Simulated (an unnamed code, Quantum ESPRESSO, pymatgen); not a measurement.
**CaIrO3: a ladder of relaxations against experiment**

The experiment: a structure determination of CaIrO3 (doi:10.1107/S2056989015015649, 2015; from the Crystallography Open Database) gives coordinates of symmetry Cmcm and, in the standard setting, a = 3.1466 Å, b = 9.8690 Å, c = 7.3019 Å, at 298 K. Of 2 other database entries left by a screen for date, conditions and known doubts (one for each paper, copies merged, outliers from papers on other subjects dropped), 2 agree within 0.3 % on the edges; their volumes differ by less than 0.1 %. An edge of 3.1466 Å at 298 K is reported in pmc:4555384. The paper may order the axes otherwise. The database also has entries of this formula in Cmc2_1, which weren't examined. The calculations give a static lattice, without the thermal and zero-point expansion that the measured cell holds, so a cell somewhat smaller than measured can be the better one. How near does each level of theory come, and at what cost?

Method: plane-wave DFT, scalar-relativistic, without spin-orbit coupling; levels PBEsol, LDA, r2SCAN, r2SCAN+rVV10 and PBEsol-D3(BJ), program as each step says, in the unnamed code.

## Step 1: The structure

The structure is orthorhombic, space group Cmcm (No. 63). The conventional cell has a = 3.147 Å, b = 9.869 Å, c = 7.302 Å, α = 90.00°, β = 90.00°, γ = 90.00°. Nearest to Ca lie 8 O at 2.33 to 2.51 Å. Ir has 6 O at 1.97 to 2.05 Å nearest. Nearest to O lie 2 Ir at 1.97 Å and 2 Ca at 2.33 Å. Nearest to O lie 2 Ir at 2.05 Å and 3 Ca at 2.46 to 2.51 Å. Farther neighbours and most contacts between anions are not listed.

## Step 2: PBEsol, the base run

The work starts with PBEsol at the base settings of this series. The cutoff is 420 eV.

input.yaml

```yaml
crystal:
  lattice:
    - [1.5733, -4.9345, 0.0]
    - [1.5733, 4.9345, 0.0]
    - [0.0, 0.0, 7.3019]
  atoms:
    - { symbol: Ca, position: [0.2498, 0.7502, 0.25] }
    - { symbol: Ca, position: [0.7502, 0.2498, 0.75] }
    - { symbol: Ir, position: [0.0, 0.0, 0.0] }
    - { symbol: Ir, position: [0.0, 0.0, 0.5] }
    - { symbol: O, position: [0.9244, 0.0756, 0.25] }
    - { symbol: O, position: [0.0756, 0.9244, 0.75] }
    - { symbol: O, position: [0.6276, 0.3724, 0.4495] }
    - { symbol: O, position: [0.3724, 0.6276, 0.9495] }
    - { symbol: O, position: [0.3724, 0.6276, 0.5505] }
    - { symbol: O, position: [0.6276, 0.3724, 0.0505] }
kpoints:
  mp_grid: { grid: [9, 9, 4] }
scf:
  occupations: { method: fermi_dirac, width: 0.05 }
hamiltonian:
  xc: pbesol
  pseudopotentials: { kind: paw, paw: { folder: soft_1 }, xc_functional: pbe }
relax:
  f_tol: 0.01
  max_steps: 60
  cell: { stress_tol: 0.02 }
output:
  forces: true
  stress: true
  write_density: true
  write_potential: true
  elf: true
  volumetric_format: npy
```

Started as:

```console
$ dft run input.yaml --threads 8 --pin off --max-ram 16384MiB --backend cpu --events-out ev --progress --plain --runs-dir out
```

Numbers of over 12 decimals in the logs are rounded to 6 here.

The program printed:

```text
Engine: dft, aarch64-unknown-linux-gnu
Pseudopotentials: kind: paw
Pseudopotential: Ca, paw, valence charge 10, recommended cutoff 420 eV (normal), soft_1/Ca.paw
Pseudopotential: Ir, paw, valence charge 17, recommended cutoff 420 eV (normal), soft_1/Ir.paw
Pseudopotential: O, paw, valence charge 6, recommended cutoff 420 eV (normal), soft_1/O.paw
Functional definition: PBEsol
  exchange = pbesol_x
  correlation = pbesol_c
Crystal: 10 atoms, lattice volume = 113.376 Å³
Basis set: ecut = 420 eV, 2201 PW (Γ), exchange–correlation on 72×72×100 points (8 copies of the dense FFT grid, shifted against one another)
Bands: 55, of which v1, the nominal top of the filled ones, is band 45 counted from 1 (44 counted from 0)
Symmetry: 8 space group operations
Space group: Cmcm (ITA 63), of the structure as read, at distance tolerance 4.8e-5 Å
k-points: 75 of 324
Non-local potential: Ca, projectors of the file, l = 0: 3, l = 1: 2, l = 2: 2
Non-local potential: Ir, projectors of the file, l = 0: 3, l = 1: 2, l = 2: 2, l = 3: 1
Non-local potential: O, projectors of the file, l = 0: 2, l = 1: 2, l = 2: 1
PAW form: soft (Blöchl's): semilocal exchange-correlation on the pseudo side does not see the compensation charge
PAW frozen core: Ca, regenerated for the run's functional, and the local potential with it (the file was generated under x = pbe(κ = 0.804, μ = 0.219515), c = pbe(β = 0.066725))
PAW frozen core: Ir, regenerated for the run's functional, and the local potential with it (the file was generated under x = pbe(κ = 0.804, μ = 0.219515), c = pbe(β = 0.066725))
PAW frozen core: O, regenerated for the run's functional, and the local potential with it (the file was generated under x = pbe(κ = 0.804, μ = 0.219515), c = pbe(β = 0.066725))
PAW one-centre angular grid: Ca, 110 points (default); XC on 64 Gauss nodes
PAW one-centre angular grid: Ir, 590 points (default); XC on 64 Gauss nodes
PAW one-centre angular grid: O, 110 points (default); XC on 64 Gauss nodes
Initial density: superposition of atomic densities (chi_scale 0.1, normalization cell, long waves kept (reshape's long-wave potential 0.04 eV rms))
Initial wavefunctions: pseudopotential atomic-orbital guess
Functional: x = pbesol(κ = 0.804, μ = 0.123457), c = pbesol(β = 0.046)
SCF iter   1: F=—  HF=-30560.999806 eV  |F-HF|=—  |Δ(HF+E_count)|=         —  Δρ=1.09e-1  dr2=2.09e1  ethr=3.10e-3  ⟨swp⟩=9.3  Hψ=19676  notcnv=0  defer=21
preconditioner: auto → Kerker (q_TF=auto, 2.625 Å⁻¹)  [metal: Δε(μ)=0.021 eV  Ē_g=12.485 eV  σ=0.050 eV  W_gap=0.10  n_scr=30 (ndim 8)  ℏωp=29.2 eV  f_vac=0.000  D(μ)=4.73/eV (n_scr^D=42)]
SCF iter   2: F=—  HF=-30557.425060 eV  |F-HF|=—  |Δ(HF+E_count)|=    3.57e0  Δρ=5.20e-2  dr2=5.82e0  ethr=3.10e-3  ⟨swp⟩=3.2  Hψ=8320  notcnv=0  defer=261
SCF iter   3: F=—  HF=-30556.128738 eV  |F-HF|=—  |Δ(HF+E_count)|=    1.30e0  Δρ=1.71e-2  dr2=1.12e0  ethr=3.10e-3  ⟨swp⟩=3.9  Hψ=8116  notcnv=0  defer=271
SCF iter   4: F=—  HF=-30555.804212 eV  |F-HF|=—  |Δ(HF+E_count)|=   3.25e-1  Δρ=6.94e-3  dr2=1.02e-1  ethr=1.25e-3  ⟨swp⟩=3.3  Hψ=7083  notcnv=0  defer=308
SCF iter   5: F=—  HF=-30555.781639 eV  |F-HF|=—  |Δ(HF+E_count)|=   2.26e-2  Δρ=2.44e-3  dr2=8.44e-3  ethr=1.14e-4  ⟨swp⟩=2.7  Hψ=6046  notcnv=0  defer=323
SCF iter   6: F=—  HF=-30555.781381 eV  |F-HF|=—  |Δ(HF+E_count)|=   2.58e-4  Δρ=8.05e-4  dr2=1.11e-3  ethr=9.38e-6  ⟨swp⟩=2.3  Hψ=5996  notcnv=0  defer=323
SCF iter   7: F=—  HF=-30555.781459 eV  |F-HF|=—  |Δ(HF+E_count)|=   7.85e-5  Δρ=3.37e-4  dr2=1.23e-4  ethr=1.24e-6  ⟨swp⟩=2.1  Hψ=5050  notcnv=0  defer=323
SCF iter   8: F=—  HF=-30555.781459 eV  |F-HF|=—  |Δ(HF+E_count)|=   6.45e-7  Δρ=1.12e-4  dr2=1.92e-5  ethr=1.37e-7  ⟨swp⟩=2.2  Hψ=5821  notcnv=0  defer=323
SCF iter   9: F=—  HF=-30555.781570 eV  |F-HF|=—  |Δ(HF+E_count)|=   1.11e-4  Δρ=3.06e-5  dr2=1.57e-6  ethr=2.13e-8  ⟨swp⟩=2.7  Hψ=6789  notcnv=0  defer=323
SCF iter  10: F=—  HF=-30555.781569 eV  |F-HF|=—  |Δ(HF+E_count)|=   3.11e-8  Δρ=9.34e-6  dr2=1.08e-7  ethr=1.75e-9  ⟨swp⟩=2.0  Hψ=6265  notcnv=0  defer=323
SCF iter  11: F=-30555.781569 eV  HF=-30555.781569 eV  |F-HF|=5.33e-9  |Δ(HF+E_count)|=   6.70e-9  Δρ=4.01e-6  dr2=1.92e-8  ethr=1.11e-10  ⟨swp⟩=7.4  Hψ=22987  notcnv=0
SCF 1 converged in 11 iterations: F = -30555.781569 eV  dr2 = 1.92e-8
  greatest PAW one-centre occupation: 1.000 electrons in one spin orbital (limit 2), on the Ir atom at site 3 (counted from 0), in its partial waves of l = 0
relax step   1: F+E_penalty+E_count = -30555.78156949 eV  Δ(F+E_penalty+E_count) = +0.000e0 eV  max|allowed force component| = 2.820e-1 eV/Å  Δτ_max = 0.0000 Å  P = -3.967 GPa  Ω = 113.376 Å³  (11 SCF iters, dr2 threshold 1.00e-7 eV, accepted)
[... from here on, the SCF cycles and remarks between the steps are left out ...]
relax step   2: F+E_penalty+E_count = -30555.83224484 eV  Δ(F+E_penalty+E_count) = -5.068e-2 eV  max|allowed force component| = 1.551e-1 eV/Å  Δτ_max = 0.0407 Å  P = -0.058 GPa  Ω = 110.802 Å³  energy of the carried Pulay correction = +6.815e-3 eV  (7 SCF iters, dr2 threshold 1.00e-6 eV, accepted)
relax step   3: F+E_penalty+E_count = -30555.84734234 eV  Δ(F+E_penalty+E_count) = -1.510e-2 eV  max|allowed force component| = 2.158e-2 eV/Å  Δτ_max = 0.0191 Å  P = +0.105 GPa  Ω = 111.198 Å³  energy of the carried Pulay correction = +5.757e-3 eV  (6 SCF iters, dr2 threshold 1.00e-6 eV, accepted)
relax step   4: F+E_penalty+E_count = -30555.84749724 eV  Δ(F+E_penalty+E_count) = -1.549e-4 eV  max|allowed force component| = 1.958e-2 eV/Å  Δτ_max = 0.0007 Å  P = +0.011 GPa  Ω = 111.235 Å³  energy of the carried Pulay correction = +5.659e-3 eV  (6 SCF iters, dr2 threshold 2.72e-7 eV, accepted)
relax step   5: F+E_penalty+E_count = -30555.84760480 eV  Δ(F+E_penalty+E_count) = -1.076e-4 eV  max|allowed force component| = 1.128e-2 eV/Å  Δτ_max = 0.0041 Å  P = +0.070 GPa  Ω = 111.224 Å³  energy of the carried Pulay correction = +5.688e-3 eV  (6 SCF iters, dr2 threshold 2.40e-8 eV, accepted)
relax step   6: F+E_penalty+E_count = -30555.84752794 eV  Δ(F+E_penalty+E_count) = +7.686e-5 eV  max|allowed force component| = 1.159e-3 eV/Å  Δτ_max = 0.0012 Å  P = +0.000 GPa  Ω = 111.265 Å³  energy of the carried Pulay correction = +5.577e-3 eV  (6 SCF iters, dr2 threshold 1.71e-8 eV, accepted)
relax step   7: F+E_penalty+E_count = -30555.84299036 eV  Δ(F+E_penalty+E_count) = +4.538e-3 eV  max|allowed force component| = 1.111e-3 eV/Å  Δτ_max = 0.0000 Å  P = -0.078 GPa  Ω = 111.265 Å³  stress off target by 1.40e-1 GPa  SCF on the basis re-selected at this cell (its energy is not comparable with the rows above)  (7 SCF iters)
relax step   8: F+E_penalty+E_count = -30555.84317227 eV  Δ(F+E_penalty+E_count) = -1.819e-4 eV  max|allowed force component| = 2.268e-4 eV/Å  Δτ_max = 0.0004 Å  P = -0.003 GPa  Ω = 111.210 Å³  energy of the carried Pulay correction = +1.501e-4 eV  (6 SCF iters, dr2 threshold 4.91e-8 eV, accepted)
relax step   9: F+E_penalty+E_count = -30555.84304075 eV  Δ(F+E_penalty+E_count) = +1.315e-4 eV  max|allowed force component| = 2.388e-4 eV/Å  Δτ_max = 0.0000 Å  P = -0.005 GPa  Ω = 111.210 Å³  stress off target by 1.04e-2 GPa  SCF on the basis re-selected at this cell (its energy is not comparable with the rows above)  (9 SCF iters)
basis re-selected at this cell: Δ(F+E_penalty+E_count) = +1.315e-4 eV, ΔP = -0.001 GPa vs the last step (what re-selecting the basis moved, of the pressure what is left beyond the Pulay correction that the steps carried, after the strain that the cell walked since its last selection, with what the two solves' SCF thresholds leave and, on support functions, any second-order correction that the steps lacked; it is no m [...]
SCF converged after 9 iterations
Free energy (F): -30555.843041 eV
Harris-Foulkes:  -30555.843041 eV  (|F-HF|=0.00e0)
Internal energy: -30555.779172 eV  (E = F + TS)
E sigma→0 (E₀):  -30555.811107 eV
Entropy (-TS):   -0.063868 eV (-6.387 meV/atom)
Fermi energy:    13.056281 eV
--- Per-component energies (eV) ---
  E_band       = -612.176739
  E_kinetic    = 2597.826380
  E_local      = -6359.035063  (includes V_loc(G=0)·N_el)
  E_nonlocal   = 886.253045
  E_hartree    = 2301.146013
  E_xc         = -1135.173791
  E_vxc        = -1372.953663  (∫ρ·V_xc dr)
  E_paw        = -20886.726328  (= ΣΔE_a)
  E_vpaw       = -966.565015  (= ΣTr[D̂ρ^β])
  E_aug_tail   = 0.005550  (compensation charges beyond the density's cutoff)
  E_ewald      = -7961.054992
  E_core_change = 0.980013  (= ΣΔE_core)
  E_smearing   = -0.063868  (= −TS)
  E_closure    = 0.000000  (closes the sum)
  Σ components = -30555.843041   (vs F -30555.843041, Δ=0.00e0)
--- Forces (eV/Å), atoms counted from 1 ---
  atom   1  Ca     0.00000000     0.00005451     0.00000000
  atom   2  Ca    -0.00000000    -0.00005451     0.00000000
  atom   3  Ir    -0.00000000     0.00000000     0.00000000
  atom   4  Ir    -0.00000000    -0.00000000    -0.00000000
  atom   5  O      0.00000000    -0.00000576     0.00000000
  atom   6  O     -0.00000000     0.00000576     0.00000000
  atom   7  O      0.00000000     0.00023876    -0.00012165
  atom   8  O     -0.00000000    -0.00023876    -0.00012165
  atom   9  O     -0.00000000    -0.00023876     0.00012165
  atom  10  O      0.00000000     0.00023876     0.00012165
  max |Σ_I F_I| component: 5.42e-20 eV/Å
--- Stress (GPa, compression-positive) ---
       -0.007321       0.000000      -0.000000
        0.000000      -0.010368       0.000000
       -0.000000       0.000000       0.002873
  P = ⅓ Tr σ = -0.0049 GPa (-0.049 kbar)
--- Band table (eV; the first three rows and the last of 75) ---
  k-point 0: bands = [... 41 lower, 11.3034, 11.6477, 12.9193, 12.9911, 13.3196, 15.8018, 16.1188, 16.4896, ... 6 higher]
  k-point 1: bands = [... 41 lower, 11.5208, 11.6472, 12.9799, 13.0669, 13.1711, 15.8377, 16.1693, 16.4313, ... 6 higher]
  k-point 2: bands = [... 41 lower, 11.5753, 12.3986, 12.3986, 13.1713, 13.1713, 16.1567, 16.1567, 16.2965, ... 6 higher]
  k-point 74: bands = [... 41 lower, 11.2904, 12.3296, 12.3296, 13.1267, 13.1267, 16.3767, 16.3767, 16.6612, ... 6 higher]
--- Relaxed structure (7 steps of the walk, 7 accepted, 2 SCFs on fresh bases) ---
  F+E_penalty+E_count = -30555.84304075 eV   max|allowed force component| = 2.388e-4 eV/Å   (the final SCF, on the basis selected at the relaxed cell)
  cell:  # Å, volume = 111.2098 Å³
    - [1.586445, -4.837677, 0.0]
    - [1.586445, 4.837677, 0.0]
    - [0.0, 0.0, 7.245212]
  atoms:
    - { symbol: Ca, position: [0.247968, 0.752032, 0.25] }
    - { symbol: Ca, position: [0.752032, 0.247968, 0.75] }
    - { symbol: Ir, position: [0, 0, 0] }
    - { symbol: Ir, position: [0, 0, 0.5] }
    - { symbol: O, position: [0.923448, 0.076552, 0.25] }
    - { symbol: O, position: [0.076552, 0.923448, 0.75] }
    - { symbol: O, position: [0.626366, 0.373634, 0.450964] }
    - { symbol: O, position: [0.373634, 0.626366, 0.950964] }
    - { symbol: O, position: [0.373634, 0.626366, 0.549036] }
    - { symbol: O, position: [0.626366, 0.373634, 0.049036] }
```

Wall time 33 s (8 threads of Arm Neoverse V1, shared host); peak memory 0.83 GiB.

The PAW files were generated with PBE; the program regenerates their frozen core and local potential for this functional.

The steps of the relaxation:

```
step  energy less that of the first step (eV)  largest force component (eV/Å)  pressure (GPa)  volume (Å³)
   1                                   0.0000                          0.2820           -3.97       113.38
   2                                  -0.0507                          0.1551           -0.06       110.80
   3                                  -0.0658                          0.0216            0.11       111.20
   4                                  -0.0659                          0.0196            0.01       111.23
   5                                  -0.0660                          0.0113            0.07       111.22
   6                                  -0.0660                          0.0012            0.00       111.27
  7*                                  -0.0614                          0.0011           -0.08       111.27
   8                                  -0.0616                          0.0002            0.00       111.21
  9*                                  -0.0615                          0.0002            0.00       111.21
```

Relaxation steps marked * repeat the geometry before them on a plane-wave basis chosen anew for their cell, so energy and pressure can jump there.

Forces are held to the 8 operations that the run works with; a distortion that breaks them can't arise in this run.

```
conventional cell, symmetrised  before  after  change
                         a (Å)   3.147  3.173  +0.8 %
                         b (Å)   9.869  9.675  -2.0 %
                         c (Å)   7.302  7.245  -0.8 %
              volume (Å³/atom)   11.34  11.12  -1.9 %
```

The atoms that moved most (Å, as changes of fractional coordinates times the final cell):

```
atom     dx      dy      dz  length
 Ca2  0.000  -0.018   0.000   0.018
 Ca1  0.000   0.018   0.000   0.018
  O8  0.000  -0.012   0.011   0.016
  O9  0.000  -0.012  -0.011   0.016
 O10  0.000   0.012  -0.011   0.016
  O7  0.000   0.012   0.011   0.016
  O6  0.000  -0.009   0.000   0.009
  O5  0.000   0.009   0.000   0.009
```

Final coordinates:

```
Ca Ir O
1.0
     1.58644   -4.83768    0.00000
     1.58644    4.83768    0.00000
     0.00000    0.00000    7.24521
Ca Ir O
2 2 6
Cartesian
  1.5864 2.4385 1.8113
  1.5864 -2.4385 5.4339
  0.0000 0.0000 0.0000
  0.0000 0.0000 3.6226
  1.5864 -4.0970 1.8113
  1.5864 4.0970 5.4339
  1.5864 -1.2226 3.2673
  1.5864 1.2226 6.8899
  1.5864 1.2226 3.9779
  1.5864 -1.2226 0.3553
```

Conventional cell: a = 3.1729 Å (+0.84 %), b = 9.6753 Å (-1.96 %), c = 7.2452 Å (-0.78 %); volume 11.121 Å³ an atom.

PBEsol: volume error -1.9 %.

ELF in the bc plane of the conventional cell at fractional x = 0.000, with atoms of Ca and Ir and O within 0.2 Å of it. It is the smooth field of the valence electrons, not physical close to the nuclei.

Values, 11 rows by 16 columns, each cell a mean:
```
0.49 0.44 0.17 0.07 0.59 0.74 0.59 0.49 0.14 0.52 0.68 0.35 0.06 0.11 0.42 0.61
0.43 0.54 0.40 0.09 0.34 0.74 0.72 0.32 0.04 0.06 0.14 0.53 0.64 0.25 0.22 0.34
0.70 0.56 0.78 0.23 0.05 0.13 0.13 0.04 0.02 0.02 0.33 0.82 0.81 0.61 0.07 0.27
0.53 0.64 0.54 0.13 0.23 0.61 0.59 0.23 0.03 0.03 0.17 0.69 0.77 0.36 0.16 0.28
0.42 0.36 0.15 0.07 0.57 0.76 0.65 0.48 0.10 0.38 0.51 0.25 0.12 0.10 0.39 0.59
0.53 0.56 0.21 0.05 0.46 0.80 0.70 0.36 0.27 0.65 0.71 0.70 0.13 0.13 0.48 0.58
0.48 0.43 0.13 0.22 0.27 0.29 0.30 0.09 0.29 0.72 0.76 0.68 0.12 0.12 0.31 0.35
0.35 0.13 0.30 0.80 0.82 0.41 0.03 0.02 0.08 0.35 0.46 0.22 0.09 0.56 0.69 0.67
0.40 0.09 0.37 0.82 0.82 0.50 0.03 0.02 0.04 0.20 0.27 0.12 0.10 0.65 0.67 0.67
0.40 0.36 0.13 0.38 0.42 0.20 0.16 0.06 0.25 0.71 0.80 0.60 0.10 0.19 0.39 0.38
0.56 0.54 0.20 0.04 0.35 0.76 0.70 0.29 0.30 0.63 0.64 0.72 0.14 0.12 0.44 0.56
```
Columns run along b (9.7 Å), rows up along c (7.2 Å), edges of the conventional cell, whose origin can differ from the input's. Atoms in or near the plane, at fractional coordinates: Ca at (0.75, 0.75), Ca at (0.25, 0.25), Ir at (0.00, 0.50), Ir at (0.00, 0.00), O at (0.08, 0.75), O at (0.92, 0.25), O at (0.37, 0.95), O at (0.63, 0.45), O at (0.63, 0.05), O at (0.37, 0.55).

Electrostatic potential energy in the bc plane of the conventional cell at fractional x = 0.000, with atoms of Ca and Ir and O within 0.2 Å of it. With pseudopotentials it is smooth inside the atoms' cores, unlike the true potential.

Ten even steps from '0' (-55 eV) to '9' (18 eV), each cell a mean:
```
005899997324899977899999720
147999998435899999998999862
678999999778999999876789987
854699999999999998731368999
732489999999999998510058999
743599999999999998610158999
866899999999999999754578998
468999998656999999988889975
026999997424899999999999841
005899997434899855799999720
015899999768999633599999720
247999899999999743699999852
789987668999999977899999877
999975225899999999999998546
999872003799999999999996324
999973004799999999999997435
899986446899999999999999767
468998888999999855799999875
026999999989999633599999840
004899998546999633699999720
```
Columns run along b (9.7 Å; values clipped at the 3rd and 97th percentile), rows up along c (7.2 Å), edges of the conventional cell, whose origin can differ from the input's. Atoms in or near the plane, at fractional coordinates: Ca at (0.75, 0.75), Ca at (0.25, 0.25), Ir at (0.00, 0.50), Ir at (0.00, 0.00), O at (0.08, 0.75), O at (0.92, 0.25), O at (0.37, 0.95), O at (0.63, 0.45), O at (0.63, 0.05), O at (0.37, 0.55).

## Step 3: LDA

The local density approximation comes next; it usually gives cells that are too small.

input.yaml: that of step 2 with these lines changed.

```diff
@@ -21,3 +21,3 @@
 hamiltonian:
-  xc: pbesol
+  xc: lda
   pseudopotentials: { kind: paw, paw: { folder: soft_1 }, xc_functional: pbe }
@@ -30,5 +30 @@
   stress: true
-  write_density: true
-  write_potential: true
-  elf: true
-  volumetric_format: npy
```

The program printed:

```text
[...]
Crystal: 10 atoms, lattice volume = 113.376 Å³
Basis set: ecut = 420 eV, 2201 PW (Γ)
Bands: 55, of which v1, the nominal top of the filled ones, is band 45 counted from 1 (44 counted from 0)
Symmetry: 8 space group operations
[...]
k-points: 75 of 324
[...]
- { symbol: Ca, position: [0.752668, 0.247332, 0.75] }
    - { symbol: Ir, position: [0, 0, 0.0] }
    - { symbol: Ir, position: [0, 0, 0.5] }
    - { symbol: O, position: [0.922827, 0.077173, 0.25] }
    - { symbol: O, position: [0.077173, 0.922827, 0.75] }
    - { symbol: O, position: [0.627073, 0.372927, 0.450616] }
    - { symbol: O, position: [0.372927, 0.627073, 0.950616] }
    - { symbol: O, position: [0.372927, 0.627073, 0.549384] }
    - { symbol: O, position: [0.627073, 0.372927, 0.049384] }
[key lines of the parts left out:]
SCF converged after 9 iterations
Free energy (F): -30209.098783 eV
Fermi energy:    13.404851 eV
P = ⅓ Tr σ = -0.0034 GPa (-0.034 kbar)
```

Elapsed: 28 s, on 8 threads; peak memory 0.8 GiB.

Conventional cell: a = 3.1452 Å (-0.05 %), b = 9.5482 Å (-3.25 %), c = 7.1782 Å (-1.69 %); volume 10.778 Å³ an atom.

LDA: volume error -4.9 %, against -1.9 % for PBEsol; the edges move by 1.31 % at most.

(Continued in part 2 of 2.)

[Logs are printed without paths, hosts, clocks, repeated set-up lines and the standing remarks that a program may print on its own settings, such as how far it seeks lower states.]

[Hosts, paths, dates, database ids (printed as entryN), source tags and the programs' standing remarks are cut or masked in the printed files.]

[Quantum ESPRESSO's closing line is left out.]

[This study's Quantum ESPRESSO runs used version 7.5.]
